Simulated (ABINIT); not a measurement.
# Beyond one shot: Te (P3_121)

How far does self-consistency move the gap of Te (P3_121)?

Program: ABINIT 10.8.3. Level of theory: PBE and many-body steps on it, plane waves. Results are calculated unless marked as measured.

## Step 1: The starting structure

The structure is trigonal, space group P3_121 (No. 152). The conventional cell has a = 4.457 Å, b = 4.457 Å, c = 5.929 Å, α = 90.00°, β = 90.00°, γ = 120.00°. Te has 2 Te at 2.84 Å nearest.

The cell and positions come from the Crystallography Open Database and are kept as given unless a step says otherwise. Spin-orbit coupling is left out unless a step names it.

## Step 2: Empty states on the mesh, 3×3×2 mesh, 142 bands

This step: ABINIT 10.8.3; DFT, PBE, plane waves, norm-conserving pseudopotentials.

The sums over transitions need many empty states on a uniform mesh; this step solves for them.

Input file run.abi:

```
acell 3*1.0 Angstrom
rprim 
  4.457199999972 0.000000000006 0.000000000000
  -2.228599999992 3.860048429721 0.000000000000
  0.000000000000 0.000000000000 5.929000000000
ntypat 1
znucl 52
natom 3
typat 1 1 1
xred 
  0.263300000000 0.000000000000 0.333333333333
  -0.000000000000 0.263300000000 0.666666666667
  0.736700000000 0.736700000000 -0.000000000000
pp_dirpath "pseudos"
pseudos "Te.upf"
ecut 39
ngkpt 3 3 2
nshiftk 1
shiftk 0 0 0
kptopt 1
chksymbreak 0
iscf -2
irdden 1
istwfk *1
nband 142
nbdbuf 12
tolwfr 1e-09
nstep 60
prtvol 0
indata_prefix "in"
outdata_prefix "out"
tmpdata_prefix "tmp"
```

Run with:

```
> OMP_NUM_THREADS=1 mpirun -n 6 abinit run.abi > log
```

Numbers of over 12 decimals in the logs are rounded to 6 here.

Log:

```text
.Version 10.8.3 of ABINIT. v10.8.2 released Aug 2026.

 Symmetries : space group P3_1 2 1 (#152); Bravais hP (primitive hexag.)
[... echo of the input left out ...]
== DATASET  1 ==================================================================
-   mpi_nproc: 6, omp_nthreads: 1 (-1 if OMP is not activated)

--- !DatasetInfo
iteration_state: {dtset: 1, }
dimensions: {natom: 3, nkpt: 6, mband: 142, nsppol: 1, nspinor: 1, nspden: 1, mpw: 8029, }
cutoff_energies: {ecut:  39.0, pawecutdg:  -1.0, }
[...]
1.73762    1.76098    1.76988    1.76988    1.77226    1.77927    1.77927    1.81429
   1.81429    1.82308    1.83649    1.85541    1.85541    1.92009    1.92009    1.92726
   1.92726    1.94563    1.95841    1.97673    1.97751    1.98423
 prteigrs : prtvol=0 or 1, do not print more k-points.

== END DATASET(S) ==============================================================
================================================================================

 -outvars: echo values of variables after computation  --------
            nband         142
             nkpt           6
          spgroup         152
 [... the other variables as echoed above ...]

 Calculation completed.
```

Run time: 70 s. Hardware: 6 MPI ranks of Intel Xeon 6975P-C (Granite Rapids), shared host; peak memory 0.66 GiB.

This step gave:

| Quantity | Value |
| --- | --- |
| gap | 0.1818 eV |
| k of the valence top | 0.3333, 0.3333, 0.5 |
| k of the conduction bottom | 0.3333, 0.3333, 0.5 |
| least direct gap | 0.1818 eV |
| k points computed | 6 |
| lowest point of the top converged band, above the valence top | 42.82 eV |

On this mesh the gap is 0.182 eV.

The density comes from a self-consistent run that is not shown.

## Step 3: Screening, 3×3×2 mesh, 130 bands, screening to 106.1 eV

The RPA dielectric matrix is built and inverted for each q.

This step: RPA screening on PBE, plane waves, norm-conserving pseudopotentials.

Changes to run.abi since step 2:

```diff
@@ -21,10 +21,11 @@
 chksymbreak 0
-iscf -2
-irdden 1
 istwfk *1
-nband 142
-nbdbuf 12
-tolwfr 1e-09
-nstep 60
-prtvol 0
+occopt 1
+irdwfk 1
+optdriver 3
+nband 130
+ecuteps 3.9
+inclvkb 2
+awtr 1
+symchi 1
 indata_prefix "in"
```

Run with:

```
> OMP_NUM_THREADS=1 mpirun -n 8 abinit run.abi > log
```

Log:

```text
.Version 10.8.3 of ABINIT. v10.8.2 released Aug 2026.

 Symmetries : space group P3_1 2 1 (#152); Bravais hP (primitive hexag.)
[... echo of the input left out ...]
== DATASET  1 ==================================================================
-   mpi_nproc: 8, omp_nthreads: 1 (-1 if OMP is not activated)

--- !DatasetInfo
iteration_state: {dtset: 1, }
dimensions: {natom: 3, nkpt: 6, mband: 130, nsppol: 1, nspinor: 1, nspden: 1, mpw: 8029, }
cutoff_energies: {ecut:  39.0, pawecutdg:  -1.0, }
electrons: {nelect:   7.20000000E+01, charge:   0.00000000E+00, occopt:   1.00000000E+00, tsmear:   1.00000000E-02, }

 SCREENING: Calculation of the susceptibility and dielectric matrices

 Based on a program developped by R.W. Godby, V. Olevano, G. Onida, and L. Reining.
 Incorporated in ABINIT by V. Olevano, G.-M. Rignanese, and M. Torrent.
.Using double precision arithmetic ; gwpc =  8

[... cell and pseudopotentials left out ...]
--------------------------------------------------------------------------------

 ==== K-mesh for the wavefunctions ====
 Number of points in the irreducible wedge :     6
[... list of points left out ...]
 Together with  6 symmetry operations and time-reversal symmetry
 yields    18 points in the full Brillouin Zone.

 ==== Q-mesh for the screening function ====
 Number of points in the irreducible wedge :     6
[... list of points left out ...]
 Together with  6 symmetry operations and time-reversal symmetry
 yields    18 points in the full Brillouin Zone.

 setmesh: FFT mesh size selected  =    27x   27x   45
          total number of points  =        32805

 vcoul_init : cutoff-mode = AUXILIARY_FUNCTION
 q-points for optical limit:   1
     1)      0.000010    0.000020    0.000030

- screening: taking advantage of time-reversal symmetry
- Maximum band index for partially occupied states nbvw = 36
- Remaining bands to be divided among processors   nbcw = 94
- Number of bands treated by each node ~11

 Number of electrons calculated from density =   72.0000; Expected =   72.0000
 average of density, n =  0.104592
 r_s =    1.3167
 omega_plasma =   31.1965 [eV]

 calculating chi0 at frequencies [eV] :
  1    0.000000E+00    0.000000E+00
  2    0.000000E+00    3.119646E+01

--------------------------------------------------------------------------------
  q-point number  1        q = ( 0.000000, 0.000000, 0.000000) [r.l.u.]
--------------------------------------------------------------------------------
[... chi0 elements left out ...]
 For q-point:  0.000010 0.000020 0.000030
  dielectric constant =   1.40249E+03
  dielectric constant without local fields =   1.74707E+03

  Average fulfillment of the sum rule on Im[epsilon] for q-point    1 :     52.82  [%]
[... wings left out ...]
  q-point number  2        q = ( 0.333333, 0.000000, 0.000000) [r.l.u.]
--------------------------------------------------------------------------------
[... chi0 elements left out ...]
  Average fulfillment of the sum rule on Im[epsilon] for q-point    2 :     58.97  [%]

 [... 4 further q-points ...]
```

Wall time 59 s (8 MPI ranks); peak memory 2.4 GiB; 7.9 min of CPU time.

This step gave:

- ε∞ with local fields, on this mesh, along the program's q direction: 1402
- the same without local fields: 1747
- plasma frequency: 31.20 eV
- plane waves in the screening matrix: 237

Local fields lower ε∞ by 20 %. The value itself is an artefact of the mesh, where one narrow direct gap carries too much weight.

## Step 4: G0W0

The self-energy is evaluated for the states that the input lists, and the levels follow from it, in one-shot runs by the linearised quasiparticle equation.

This step: G0W0 on PBE, plane waves, norm-conserving pseudopotentials.

Changes to run.abi since step 3:

```diff
@@ -24,8 +24,17 @@
 irdwfk 1
-optdriver 3
+optdriver 4
 nband 130
+gwcalctyp 0
+ecutsigx 39
+symsigma 1
+nkptgw 2
+kptgw 
+  0.3333333333 0.3333333333 0.5000000000
+  0.0000000000 0.0000000000 0.0000000000
+bdgw 
+  35 39
+  34 38
 ecuteps 3.9
-inclvkb 2
-awtr 1
-symchi 1
+irdscr 1
+ppmodel 1
 indata_prefix "in"
```

Log:

```text
.Version 10.8.3 of ABINIT. v10.8.2 released Aug 2026.

 Symmetries : space group P3_1 2 1 (#152); Bravais hP (primitive hexag.)
[... echo of the input left out ...]
== DATASET  1 ==================================================================
-   mpi_nproc: 8, omp_nthreads: 1 (-1 if OMP is not activated)

--- !DatasetInfo
iteration_state: {dtset: 1, }
dimensions: {natom: 3, nkpt: 6, mband: 130, nsppol: 1, nspinor: 1, nspden: 1, mpw: 8029, }
cutoff_energies: {ecut:  39.0, pawecutdg:  -1.0, }
electrons: {nelect:   7.20000000E+01, charge:   0.00000000E+00, occopt:   1.00000000E+00, tsmear:   1.00000000E-02, }

 SIGMA: Calculation of the GW corrections

 Based on a program developped by R.W. Godby, V. Olevano, G. Onida, and L. Reining.
 Incorporated in ABINIT by V. Olevano, G.-M. Rignanese, and M. Torrent.
.Using double precision arithmetic ; gwpc =  8

[... cell and pseudopotentials left out ...]
--------------------------------------------------------------------------------

 ==== K-mesh for the wavefunctions ====
 Number of points in the irreducible wedge :     6
[... list of points left out ...]
 Together with  6 symmetry operations and time-reversal symmetry
 yields    18 points in the full Brillouin Zone.

 ==== Q-mesh for screening function ====
 Number of points in the irreducible wedge :     6
[... list of points left out ...]
 Together with  6 symmetry operations and time-reversal symmetry
 yields    18 points in the full Brillouin Zone.

 vcoul_init : cutoff-mode = AUXILIARY_FUNCTION
 q-points for optical limit:   1
     1)      0.000010    0.000020    0.000030
 setmesh: FFT mesh size selected  =    45x   45x   72
          total number of points  =       145800

 Number of electrons calculated from density =   72.0000; Expected =   72.0000
 average of density, n =  0.104592
 r_s =    1.3167
 omega_plasma =   31.1965 [eV]

 === KS Band Gaps ===
  >>>> For spin  1
   Minimum direct gap =   0.1818 [eV], located at k-point      :   0.3333  0.3333  0.5000
   Fundamental gap    =   0.1818 [eV], Top of valence bands at :   0.3333  0.3333  0.5000
                                       Bottom of conduction at :   0.3333  0.3333  0.5000
 SIGMA fundamental parameters:
 PLASMON POLE MODEL  1
 number of plane-waves for SigmaX                 8029
 number of plane-waves for SigmaC and W            237
 number of plane-waves for wavefunctions          8029
 number of bands                                   130
 number of independent spin polarizations            1
 number of spinorial components                      1
 number of k-points in IBZ                           6
 number of q-points in IBZ                           6
 number of symmetry operations                       6
 number of k-points in BZ                           18
 number of q-points in BZ                           18
 number of frequencies for dSigma/dE                 9
 frequency step for dSigma/dE [eV]                0.25
 number of omega for Sigma on real axis              0
 max omega for Sigma on real axis  [eV]           0.00
 zcut for avoiding poles [eV]                     0.10

 EPSILON^-1 parameters (SCR file):
 dimension of the eps^-1 matrix on file            237
 dimension of the eps^-1 matrix used               237
 number of plane-waves for wavefunctions          8029
 number of bands                                   130
 number of q-points in IBZ                           6
 number of frequencies                               2
 number of real frequencies                          1
 number of imag frequencies                          1

 matrix elements of self-energy operator (all in [eV])

 Perturbative Calculation

--- !SelfEnergy_ee
iteration_state: {dtset: 1, }
kpoint     : [   0.333,    0.333,    0.500, ]
spin       : 1
KS_gap     :    0.182
QP_gap     :    0.431
Delta_QP_KS:    0.249
data: !SigmaeeData |
     Band     E0 <VxcDFT>   SigX SigC(E0)      Z dSigC/dE  Sig(E)    E-E0       E
       35   6.789 -13.358 -14.464   1.200   0.792  -0.262 -13.283   0.075   6.863
       36   6.789 -13.358 -14.464   1.200   0.792  -0.262 -13.283   0.075   6.863
       37   6.970 -12.734  -9.278  -3.048   0.794  -0.259 -12.410   0.324   7.295
       38   8.255 -12.751  -9.028  -3.297   0.793  -0.261 -12.413   0.338   8.593
       39   8.255 -12.751  -9.028  -3.297   0.793  -0.261 -12.413   0.338   8.593

--- !SelfEnergy_ee
iteration_state: {dtset: 1, }
kpoint     : [   0.000,    0.000,    0.000, ]
spin       : 1
KS_gap     :    1.788
QP_gap     :    2.207
Delta_QP_KS:    0.419
data: !SigmaeeData |
     Band     E0 <VxcDFT>   SigX SigC(E0)      Z dSigC/dE  Sig(E)    E-E0       E
       34   5.149 -12.231 -14.293   1.939   0.784  -0.275 -12.328  -0.096   5.053
       35   5.149 -12.231 -14.293   1.939   0.784  -0.275 -12.328  -0.096   5.053
       36   6.054 -12.584 -14.420   1.761   0.787  -0.270 -12.643  -0.060   5.994
       37   7.841 -13.079  -9.444  -3.180   0.790  -0.266 -12.720   0.359   8.201
       38   7.841 -13.079  -9.444  -3.180   0.790  -0.266 -12.720   0.359   8.201

== END DATASET(S) ==============================================================
================================================================================

 -outvars: echo values of variables after computation  --------
           etotal      0.0000000000E+00
            nband         130
             nkpt           6
          spgroup         152
 [... the other variables as echoed above ...]

 Calculation completed.
```

The job ended after 9.2 s (8 MPI ranks; peak memory 1.4 GiB; 71 s of CPU time).

This step gave:

* G0W0 gap on the points computed: 0.4320 eV
* starting gap on the mesh: 0.1818 eV
* k of the valence top: 0.3333, 0.3333, 0.5
* k of the conduction bottom: 0.3333, 0.3333, 0.5
* Z at the valence top: 0.792
* Z at the conduction bottom: 0.794
* least direct G0W0 gap on the computed points: 0.4320 eV

The gap on the mesh goes from 0.18 eV to 0.43 eV, a correction of +0.25 eV.

## Step 5: evGW0, cycle 1

This step: evGW0 on PBE, plane waves, norm-conserving pseudopotentials.

Changes to run.abi since step 4:

```diff
@@ -26,12 +26,20 @@
 nband 130
-gwcalctyp 0
+gwcalctyp 10
 ecutsigx 39
 symsigma 1
-nkptgw 2
+nkptgw 6
 kptgw 
+  0.0000000000 0.0000000000 0.0000000000
+  0.3333333333 0.0000000000 0.0000000000
+  0.3333333333 0.3333333333 0.0000000000
+  0.0000000000 0.0000000000 0.5000000000
+  0.3333333333 0.0000000000 0.5000000000
   0.3333333333 0.3333333333 0.5000000000
-  0.0000000000 0.0000000000 0.0000000000
 bdgw 
-  35 39
-  34 38
+  28 42
+  28 42
+  28 42
+  28 42
+  28 42
+  28 42
 ecuteps 3.9
```

Log:

```text
.Version 10.8.3 of ABINIT. v10.8.2 released Aug 2026.

 Symmetries : space group P3_1 2 1 (#152); Bravais hP (primitive hexag.)
[... echo of the input left out ...]
== DATASET  1 ==================================================================
-   mpi_nproc: 8, omp_nthreads: 1 (-1 if OMP is not activated)

--- !DatasetInfo
iteration_state: {dtset: 1, }
dimensions: {natom: 3, nkpt: 6, mband: 130, nsppol: 1, nspinor: 1, nspden: 1, mpw: 8029, }
cutoff_energies: {ecut:  39.0, pawecutdg:  -1.0, }
electrons: {nelect:   7.20000000E+01, charge:   0.00000000E+00, occopt:   1.00000000E+00, tsmear:   1.00000000E-02, }

 SIGMA: Calculation of the GW corrections

 Based on a program developped by R.W. Godby, V. Olevano, G. Onida, and L. Reining.
 Incorporated in ABINIT by V. Olevano, G.-M. Rignanese, and M. Torrent.
.Using double precision arithmetic ; gwpc =  8

[... cell and pseudopotentials left out ...]
--------------------------------------------------------------------------------

 ==== K-mesh for the wavefunctions ====
 Number of points in the irreducible wedge :     6
[... list of points left out ...]
 Together with  6 symmetry operations and time-reversal symmetry
 yields    18 points in the full Brillouin Zone.

 ==== Q-mesh for screening function ====
 Number of points in the irreducible wedge :     6
[... list of points left out ...]
 Together with  6 symmetry operations and time-reversal symmetry
 yields    18 points in the full Brillouin Zone.

 vcoul_init : cutoff-mode = AUXILIARY_FUNCTION
 q-points for optical limit:   1
     1)      0.000010    0.000020    0.000030
 setmesh: FFT mesh size selected  =    45x   45x   72
          total number of points  =       145800

 Number of electrons calculated from density =   72.0000; Expected =   72.0000
[...]
KS_gap     :    2.438
QP_gap     :    2.732
Delta_QP_KS:    0.294
data: !SigmaeeData |
     Band     E_DFT   <VxcDFT>   E(N-1)  <Hhartree>   SigX  SigC[E(N-1)]    Z     dSigC/dE  Sig[E(N)]  DeltaE  E(N)_pert E(N)_diago
[...]
--- !SelfEnergy_ee
iteration_state: {dtset: 1, }
kpoint     : [   0.333,    0.333,    0.500, ]
spin       : 1
KS_gap     :    0.182
QP_gap     :    0.431
Delta_QP_KS:    0.249
data: !SigmaeeData |
     Band     E_DFT   <VxcDFT>   E(N-1)  <Hhartree>   SigX  SigC[E(N-1)]    Z     dSigC/dE  Sig[E(N)]  DeltaE  E(N)_pert E(N)_diago
[...]
41    13.358    -9.049    13.358    22.407    -4.363    -4.639     0.796    -0.257    -9.012     0.037    13.395    13.404
       42    13.358    -9.049    13.358    22.407    -4.363    -4.639     0.796    -0.257    -9.012     0.037    13.395    13.404

 New Fermi energy :        2.620556E-01 Ha ,    7.130896E+00 eV

 === QP Band Gaps ===
  >>>> For spin  1
   Minimum direct gap =   0.4956 [eV], located at k-point      :   0.3333  0.3333  0.5000
   Fundamental gap    =   0.4956 [eV], Top of valence bands at :   0.3333  0.3333  0.5000
                                       Bottom of conduction at :   0.3333  0.3333  0.5000

 writing QP data on file : out_QPS

 Convergence of QP corrections
 >>>>> For spin  1 <<<<<
.  kptgw no:  1; Maximum DeltaE = (   0.000   0.000) for band index:  1
.  kptgw no:  2; Maximum DeltaE = (   0.000   0.000) for band index: 12
.  kptgw no:  3; Maximum DeltaE = (   0.132   0.002) for band index: 12
.  kptgw no:  4; Maximum DeltaE = (  -0.166   0.000) for band index:  3
.  kptgw no:  5; Maximum DeltaE = (   0.085  -0.001) for band index: 12
.  kptgw no:  6; Maximum DeltaE = (   0.003  -0.000) for band index: 12

== END DATASET(S) ==============================================================
================================================================================

 -outvars: echo values of variables after computation  --------
           etotal      0.0000000000E+00
            nband         130
             nkpt           6
          spgroup         152
 [... the other variables as echoed above ...]

 Calculation completed.
```

The job ended after 71 s (8 MPI ranks; peak memory 3.4 GiB).

Numbers from this step:

| Quantity | Value |
| --- | --- |
| quasiparticle gap on the mesh | 0.4960 eV |
| gap of the density functional on the mesh | 0.1818 eV |
| k of the valence top | 0.3333, 0.3333, 0.5 |
| k of the conduction bottom | 0.3333, 0.3333, 0.5 |
| Z at the valence top | 0.792 |
| Z at the conduction bottom | 0.794 |
| least direct quasiparticle gap on the computed points | 0.4960 eV |

Against G0W0 in ABINIT (3×3×2 mesh, 130 bands, screening to 106.1 eV, Godby-Needs plasmon pole), the gap moves by +0.064 eV. This first cycle still uses the starting levels; it takes the full correction, at all points of the mesh, and its linearised value is 0.432 eV.

## Step 6: evGW0, cycle 2

The corrected levels of the last cycle go back in.

Changes to run.abi since step 5:

```diff
@@ -47,2 +47,3 @@
 ppmodel 1
+irdqps 1
 indata_prefix "in"
```

Log:

```text
.Version 10.8.3 of ABINIT. v10.8.2 released Aug 2026.

 Symmetries : space group P3_1 2 1 (#152); Bravais hP (primitive hexag.)
[... echo of the input left out ...]
== DATASET  1 ==================================================================
-   mpi_nproc: 8, omp_nthreads: 1 (-1 if OMP is not activated)

--- !DatasetInfo
iteration_state: {dtset: 1, }
dimensions: {natom: 3, nkpt: 6, mband: 130, nsppol: 1, nspinor: 1, nspden: 1, mpw: 8029, }
cutoff_energies: {ecut:  39.0, pawecutdg:  -1.0, }
[...]
.  kptgw no:  4; Maximum DeltaE = (   0.045   0.001) for band index:  1
.  kptgw no:  5; Maximum DeltaE = (   0.037   0.001) for band index:  2
.  kptgw no:  6; Maximum DeltaE = (   0.017   0.001) for band index:  3

== END DATASET(S) ==============================================================
================================================================================

 -outvars: echo values of variables after computation  --------
           etotal      0.0000000000E+00
            nband         130
             nkpt           6
          spgroup         152
 [... the other variables as echoed above ...]

 Calculation completed.
```

Wall time 68 s (8 MPI ranks); peak memory 3.4 GiB; 9 min of CPU time.

This step gave:

| Property | Result |
| --- | --- |
| quasiparticle gap on the mesh | 0.4530 eV |
| gap of the density functional on the mesh | 0.1818 eV |
| k of the valence top | 0.3333, 0.3333, 0.5 |
| k of the conduction bottom | 0.3333, 0.3333, 0.5 |
| least direct quasiparticle gap on the computed points | 0.4530 eV |

Against the cycle before, the gap moves by −0.043 eV.

[end of part 1 of 2]

[Paths, hosts, dates, memory and timing lines, banners, echoed tables and standing remarks are left out of the program output.]

[Logs are printed without paths, hosts, clocks, repeated set-up lines and the standing remarks that a program may print on its own settings, such as how far it seeks lower states.]

[Runs of the session that timed out or met a known fault of the program may be left out.]

[Hosts, paths, dates, database ids (printed as entryN), source tags and the programs' standing remarks are cut or masked in the printed files.]

[G0W0 gaps are taken among the corrected bands and points alone; a level outside them can change the order at an edge.]

[Where the unnamed code stands beside ABINIT at settings called matched, ABINIT's density can come from a denser mesh and the files from another edition; pairs whose starting gaps differed by over 0.03 eV were left out, so agreement reads better than it is.]
